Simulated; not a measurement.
## MoSeS (model structure) sheet: optical absorption

A sheet has no bulk dielectric constant, so the results for MoSeS (model structure) are given per area. The structure is a model built here, which may or may not match a known phase.

Calculated with an electronic-structure code; DFT, PBE, plane-wave PAW, default files, scalar-relativistic, independent-particle optical response without local fields.

Most raw output is cut from this account.

### Step 1. The starting structure

The cell holds 3 atoms: 1 Mo, 1 Se and 1 S. Cell: a = 3.277 Å, b = 3.277 Å, c = 30.191 Å, α = 90.0°, β = 90.0°, γ = 60.0°. The S of the upper face replaced by Se in a single layer of MoS2. Vacuum lies along c. The height across the vacuum is the one that the program set for its solve, not the one typed.

### Step 2. Relaxation

The structure was built or cut out here, so it is relaxed before any spectrum is computed.

This step: DFT, PBE, plane-wave PAW, default files, scalar-relativistic, relaxation.

input.yaml reads:

```yaml
crystal:
  lattice:
    - [3.2771978, 0.0, 0.0]
    - [1.6385989, 2.83813655, 0.0]
    - [0.0, 0.0, 19.08115]
  atoms:
    - { symbol: Mo, position: [0.66666667, 0.66666667, 0.50016713] }
    - { symbol: Se, position: [0.0, 0.0, 0.58373247] }
    - { symbol: S, position: [0.0, 0.0, 0.41626753] }
  periodic: [true, true, false]
kpoints:
  mp_grid: { grid: [9, 9, 1] }
scf:
  occupations: { method: fermi_dirac, width: 0.05 }
hamiltonian:
  xc: pbe
  pseudopotentials: { kind: paw }
output:
  forces: true
  stress: true
relax:
  f_tol: 0.02
  max_steps: 50
  cell: {}
```

On the command line:

```console
dft run input.yaml --threads 4 --pin off --max-ram 8192MiB --backend cpu --events-out ev --progress --plain --runs-dir out
```

The job ended after 13 s (4 threads of Arm Neoverse V2, shared host; peak memory 0.56 GiB).

With the open boundary the program solves in a cell lengthened to 30.2 Å along the normal; volumes below are of that cell.

Relaxation path:

| step | energy less that of the first step (eV) | largest force component (eV/Å) | volume (Å³) |
| --- | --- | --- | --- |
| 1 | 0.0000 | 2.5276 | 280.81 |
| 2 | -0.0873 | 1.1073 | 274.59 |
| 3 | -0.1201 | 0.1293 | 277.52 |
| 4 | -0.1207 | 0.0573 | 276.06 |
| 5 | -0.1208 | 0.0235 | 276.30 |
| 6 | -0.1208 | 0.0001 | 276.37 |
| 7* | -0.1207 | 0.0001 | 276.37 |

Relaxation steps marked * repeat the geometry before them on a plane-wave basis chosen anew for their cell, so energy and pressure can jump there.

Forces are held to the 6 operations that the run works with; a distortion that breaks them can't arise in this run.

| cell as run | before | after | change |
| --- | --- | --- | --- |
| a (Å) | 3.277 | 3.251 | -0.8 % |
| b (Å) | 3.277 | 3.251 | -0.8 % |

The atoms that moved most (Å, along periodic axes as changes of fractional coordinates times the final cell, across vacuum about the mean position):

| atom | dx | dy | dz | length |
| --- | --- | --- | --- | --- |
| Mo1 | 0.000 | 0.000 | -0.061 | 0.061 |
| Se2 | 0.000 | 0.000 | 0.049 | 0.049 |
| S3 | 0.000 | 0.000 | 0.012 | 0.012 |

Final coordinates:

```xyz
3
Lattice="3.2512 0.0000 0.0000 1.6256 2.8156 0.0000 0.0000 0.0000 30.1908" Properties=species:S:1:pos:R:3
Mo    3.2512    1.8771    9.4830
Se    0.0000    0.0000   11.1870
S     0.0000    0.0000    7.9549
```

The relaxation ends with a largest force component of 1.0e-4 eV/Å.

### Step 3. Ground state and bands

The self-consistent density comes first; it also tells whether there is a gap, which decides the occupations and the need for a Drude term.

This step: DFT, PBE, plane-wave PAW, default files, scalar-relativistic, ground state.

input.yaml reads:

```yaml
crystal:
  lattice:
    - [3.2512154786, 0.0, 0.0]
    - [1.6256077393, 2.8156351977, 0.0]
    - [0.0, 0.0, 30.1908472798]
  atoms:
    - { symbol: Mo, position: [0.6666666667, 0.6666666667, 0.3141024218] }
    - { symbol: Se, position: [0.0, 0.0, 0.3705413678] }
    - { symbol: S, position: [0.0, 0.0, 0.2634883965] }
  periodic: [true, true, false]
kpoints:
  mp_grid: { grid: [9, 9, 1] }
  band_path:
    path:
      - [0.0, 0.0, 0.0]
      - [0.0, -0.5, 0.0]
      - [0.33333333, -0.33333333, 0.0]
      - [0.0, 0.0, 0.0]
    npoints: 20
scf:
  occupations: { method: fermi_dirac, width: 0.05 }
  n_extra_bands: 7
hamiltonian:
  xc: pbe
  pseudopotentials: { kind: paw }
output:
  forces: true
  stress: true
  populations: true
  write_bands: true
  write_density: true
  write_potential: true
  elf: true
  volumetric_format: npy
```

The job ended after 7.4 s (4 threads; peak memory 0.65 GiB; 28 s of CPU time).

Read-outs, printed or worked out from the files:

- free energy: -11329.4943 eV
- Fermi energy: -4.852 eV
- gap by band count: 1.555 eV
- electrons: 36
- symmetry operations: 6
- gap on the path: 1.555 eV
- least direct gap on the path: 1.567 eV

There is a gap, 1.55 eV on the path, so no carriers' term is needed.

The electronic bands at the labelled points (eV, zero at the Fermi level; v1 is the highest filled band, c1 the lowest empty one):

| point | v4 | v3 | v2 | v1 | c1 | c2 | c3 | c4 |
| --- | --- | --- | --- | --- | --- | --- | --- | --- |
| Γ | -2.68 | -1.99 | -1.99 | -0.79 | 2.01 | 2.01 | 2.33 | 2.33 |
| halfway | -3.17 | -2.24 | -2.19 | -1.43 | 1.14 | 1.53 | 2.02 | 2.93 |
| M | -3.75 | -2.66 | -1.55 | -1.41 | 1.27 | 1.70 | 2.88 | 3.37 |
| halfway | -3.82 | -3.07 | -2.65 | -1.04 | 1.16 | 1.99 | 2.52 | 3.34 |
| K | -4.24 | -3.67 | -2.88 | -0.80 | 0.76 | 2.04 | 2.50 | 3.79 |
| halfway | -3.80 | -2.58 | -1.95 | -1.39 | 0.94 | 1.50 | 1.82 | 3.21 |
| Γ | -2.68 | -1.99 | -1.99 | -0.79 | 2.01 | 2.01 | 2.33 | 2.33 |

Valence density in the ca plane at fractional y = 0.000, with atoms of Se and S within 0.2 Å of it. It is the smooth field of the valence electrons, not physical close to the nuclei.

Ten steps, logarithmic in the rise over the least value, from '0' (0 e/Å³) to '9' (32 e/Å³), each cell a mean:
```
00000000000000000123232111237863100000000000
00000000000000000012222111123431000000000000
00000000000000000001111111111110000000000000
00000000000000000000011122111000000000000000
00000000000000000000111122111100000000000000
00000000000000000012221111112221000000000000
00000000000000000123332111125642100000000000
00000000000000000132122111248973100000000000
```
Atoms in or near the plane, at fractional coordinates: Se at (0.37, 0.00), S at (0.26, 0.00).

Electrostatic potential energy in the ca plane at fractional y = 0.000, with atoms of Se and S within 0.2 Å of it. With pseudopotentials it is smooth inside the atoms' cores, unlike the true potential.

Values in eV, 5 rows by 16 columns, each cell a mean:
```
  0   0   0   0  -2 -27 -21  -6 -20 -20  -3   0   0   0   0   0
  0   0   0   0  -1  -7  -9 -13 -10 -10  -1   0   0   0   0   0
  0   0   0   0   0  -2  -8 -19  -6  -3  -1   0   0   0   0   0
  0   0   0   0  -1 -13 -12 -10 -14 -15  -2   0   0   0   0   0
  0   0   0   0  -3 -29 -23  -5 -19 -18  -4   0   0   0   0   0
```
Atoms in or near the plane, at fractional coordinates: Se at (0.37, 0.00), S at (0.26, 0.00).

### Step 4. Spectrum

With the density converged, the vertical transitions are summed over the zone.

This step: DFT, PBE, plane-wave PAW, default files, scalar-relativistic, independent-particle optical response without local fields.

input.yaml, the sections that differ from step 3:

```yaml
kpoints:
  mp_grid: { grid: [9, 9, 1] }
scf:
  occupations: { method: fixed }
output:
  optics:
    e_range: [0, 20]
    de: 0.05
    sigma: 0.15
    nscf_kmesh: { grid: [18, 18, 1] }
    bands: { spectra_wanted_up_to: 20 }
# crystal, hamiltonian: as in step 3
```

The job ended after 86 s (4 threads; peak memory 1.5 GiB).

This step gave:

```
static polarisability along x                         : 7.976 Å
onset (0.5 % absorbance, or the direct gap if higher) : 1.567 eV
strongest absorbance peak                             : 2.922 eV
peak absorbance                                       : 23.52 %
least direct gap on the mesh                          : 1.567 eV
bands summed                                          : 99
spectra valid up to                                   : 27.51 eV
program's estimate of the k-sum error in Im epsilon   : 0.04 %
electrons in the f-sum                                : 22.11
```

The absorbance of the free sheet, E ∥ x or y has structure finer than the step of the table below, so its rows give means over 1 eV, whole bins alone (the curve runs from 0 to 20 eV). Peaks (eV: height): 2.9: 23.4, 3.5: 18.1, 4.8: 16.8, 5.8: 15.2, 10.1: 16.5.

The absorbance of the free sheet, E ∥ x or y by photon energy; means over each step:

photon energy (eV), absorbance of the free sheet, E ∥ x or y (%) and a bar:
```
        1        0.1 
        2        7.5 ############
        3       18.0 ##############################
        4       16.4 ###########################
        5       14.2 ########################
        6       13.6 #######################
        7        8.1 ##############
        8        5.4 #########
        9        8.7 ###############
       10       14.5 ########################
       11       14.2 ########################
       12       10.9 ##################
       13       10.1 #################
       14        8.2 ##############
       15        7.1 ############
       16        5.5 #########
       17        4.2 #######
       18        3.0 #####
       19        2.3 ####
```

The Im polarisability per area, E ∥ x or y has structure finer than the step of the table below, so its rows give means over 1 eV, whole bins alone (the curve runs from 0 to 20 eV). Peaks (eV: height): 2.5: 14.2, 2.9: 17.0, 10.1: 3.10.

Im polarisability per area, E ∥ x or y against photon energy; means over each step:

| photon energy (eV) | Im polarisability per area, E ∥ x or y (Å) |
| --- | --- |
| 1 | 0.0864 |
| 2 | 6.23 |
| 3 | 11.9 |
| 4 | 7.88 |
| 5 | 5.30 |
| 6 | 4.21 |
| 7 | 2.01 |
| 8 | 1.12 |
| 9 | 1.67 |
| 10 | 2.69 |
| 11 | 2.39 |
| 12 | 1.61 |
| 13 | 1.37 |
| 14 | 1.00 |
| 15 | 0.801 |
| 16 | 0.569 |
| 17 | 0.408 |
| 18 | 0.268 |
| 19 | 0.199 |

Re polarisability per area, E ∥ x or y against photon energy:

| photon energy (eV) | Re polarisability per area, E ∥ x or y (Å) |
| --- | --- |
| 0.0 | 7.98 |
| 0.5 | 8.22 |
| 1.0 | 9.12 |
| 1.5 | 12.6 |
| 2.0 | 12.1 |
| 2.5 | 9.24 |
| 3.0 | -0.567 |
| 3.5 | 1.43 |
| 4.0 | -0.326 |
| 4.5 | -1.22 |
| 5.0 | -2.22 |
| 5.5 | -1.12 |
| 6.0 | -2.19 |
| 6.5 | -2.41 |
| 7.0 | -1.51 |
| 7.5 | -1.87 |
| 8.0 | -0.399 |
| 8.5 | -0.132 |
| 9.0 | 0.0711 |
| 9.5 | 0.370 |
| 10.0 | 0.141 |
| 10.5 | -0.815 |
| 11.0 | -1.15 |
| 11.5 | -1.47 |
| 12.0 | -1.33 |
| 12.5 | -1.21 |
| 13.0 | -1.30 |
| 13.5 | -1.39 |
| 14.0 | -1.06 |
| 14.5 | -1.24 |
| 15.0 | -1.19 |
| 15.5 | -1.13 |
| 16.0 | -1.07 |
| 16.5 | -1.03 |
| 17.0 | -0.968 |
| 17.5 | -0.911 |
| 18.0 | -0.841 |
| 18.5 | -0.769 |
| 19.0 | -0.704 |
| 19.5 | -0.657 |
| 20.0 | -0.618 |

### Step 5. Static response with local fields

A static field by perturbation theory: the induced potential is included, and the Born charges come with it.

This step: DFT, PBE, plane-wave PAW, default files, scalar-relativistic, static field response by perturbation theory with local fields.

input.yaml, as its differences from that of step 4:

```diff
@@ -17,8 +17,2 @@
   pseudopotentials: { kind: paw }
-output:
-  optics:
-    e_range: [0, 20]
-    de: 0.05
-    sigma: 0.15
-    nscf_kmesh: { grid: [18, 18, 1] }
-    bands: { spectra_wanted_up_to: 20 }
+dielectric: {}
```

Run time: 42 s. Hardware: 4 threads; peak memory 1.2 GiB; 2.6 min of CPU time.

Numbers from this step:

```
static polarisability along x : 7.563 Å
```

Polarisability per area with local fields (Å):

```
7.56 0.00 0.00
0.00 7.56 0.00
0.00 0.00 0.42
```

Diagonal elements. Born, by row:

| atom | Z*xx (e) | Z*yy (e) | Z*zz (e) |
| --- | --- | --- | --- |
| Mo1 | -1.394 | -1.394 | -0.079 |
| Se2 | 0.969 | 0.969 | 0.046 |
| S3 | 0.425 | 0.425 | 0.033 |

The principal values of the polarisability per area with local fields are 0.42, 7.56 and 7.56 Å.

### Step 6. Summary of results

| Property | Result |
| --- | --- |
| gap on the path | 1.55 eV |
| least direct gap on the path | 1.57 eV |
| static polarisability along x | 7.98 Å |
| onset (0.5 % absorbance, or the direct gap if higher) | 1.57 eV |
| strongest absorbance peak | 2.92 eV |
| peak absorbance | 23.5 % |
| static polarisability along x (static response with local fields) | 7.56 Å |

In words: At this level (PBE, independent particles) the MoSeS sheet has a static in-plane polarisability of 7.98 Å (7.56 Å with local fields) and absorbs 10.1 % of green light at normal incidence. The gap on the path, 1.55 eV, is indirect by a hair: the least direct gap lies 12 meV higher. Lines 0.15 eV wide carry a tail of absorption under the direct gap, past the threshold already at 1.43 eV. In the base run the highest peak of the absorbance is 23.5 % of normally incident light, at 2.92 eV (E ∥ x, up to 20 eV). With local fields and the functional's kernel the static response is 7.56 against 7.98 for independent particles (-5 %). In the base spectrum excitons and phonon-assisted transitions are missing, and so are local fields; PBE gaps are as a rule too small, which pulls the onset down and the polarisability up. In the base run ε includes the program's bounded estimate of what the bands above those summed add. In the base run the cell is 30.2 Å high, and the in-plane polarisability is (ε − 1) times that height over 4π; a run in another cell uses its own height.

[Logs are printed without paths, hosts, clocks, repeated set-up lines and the standing remarks that a program may print on its own settings, such as how far it seeks lower states.]

[Hosts, paths, dates, database ids (printed as entryN), source tags and the programs' standing remarks are cut or masked in the printed files.]
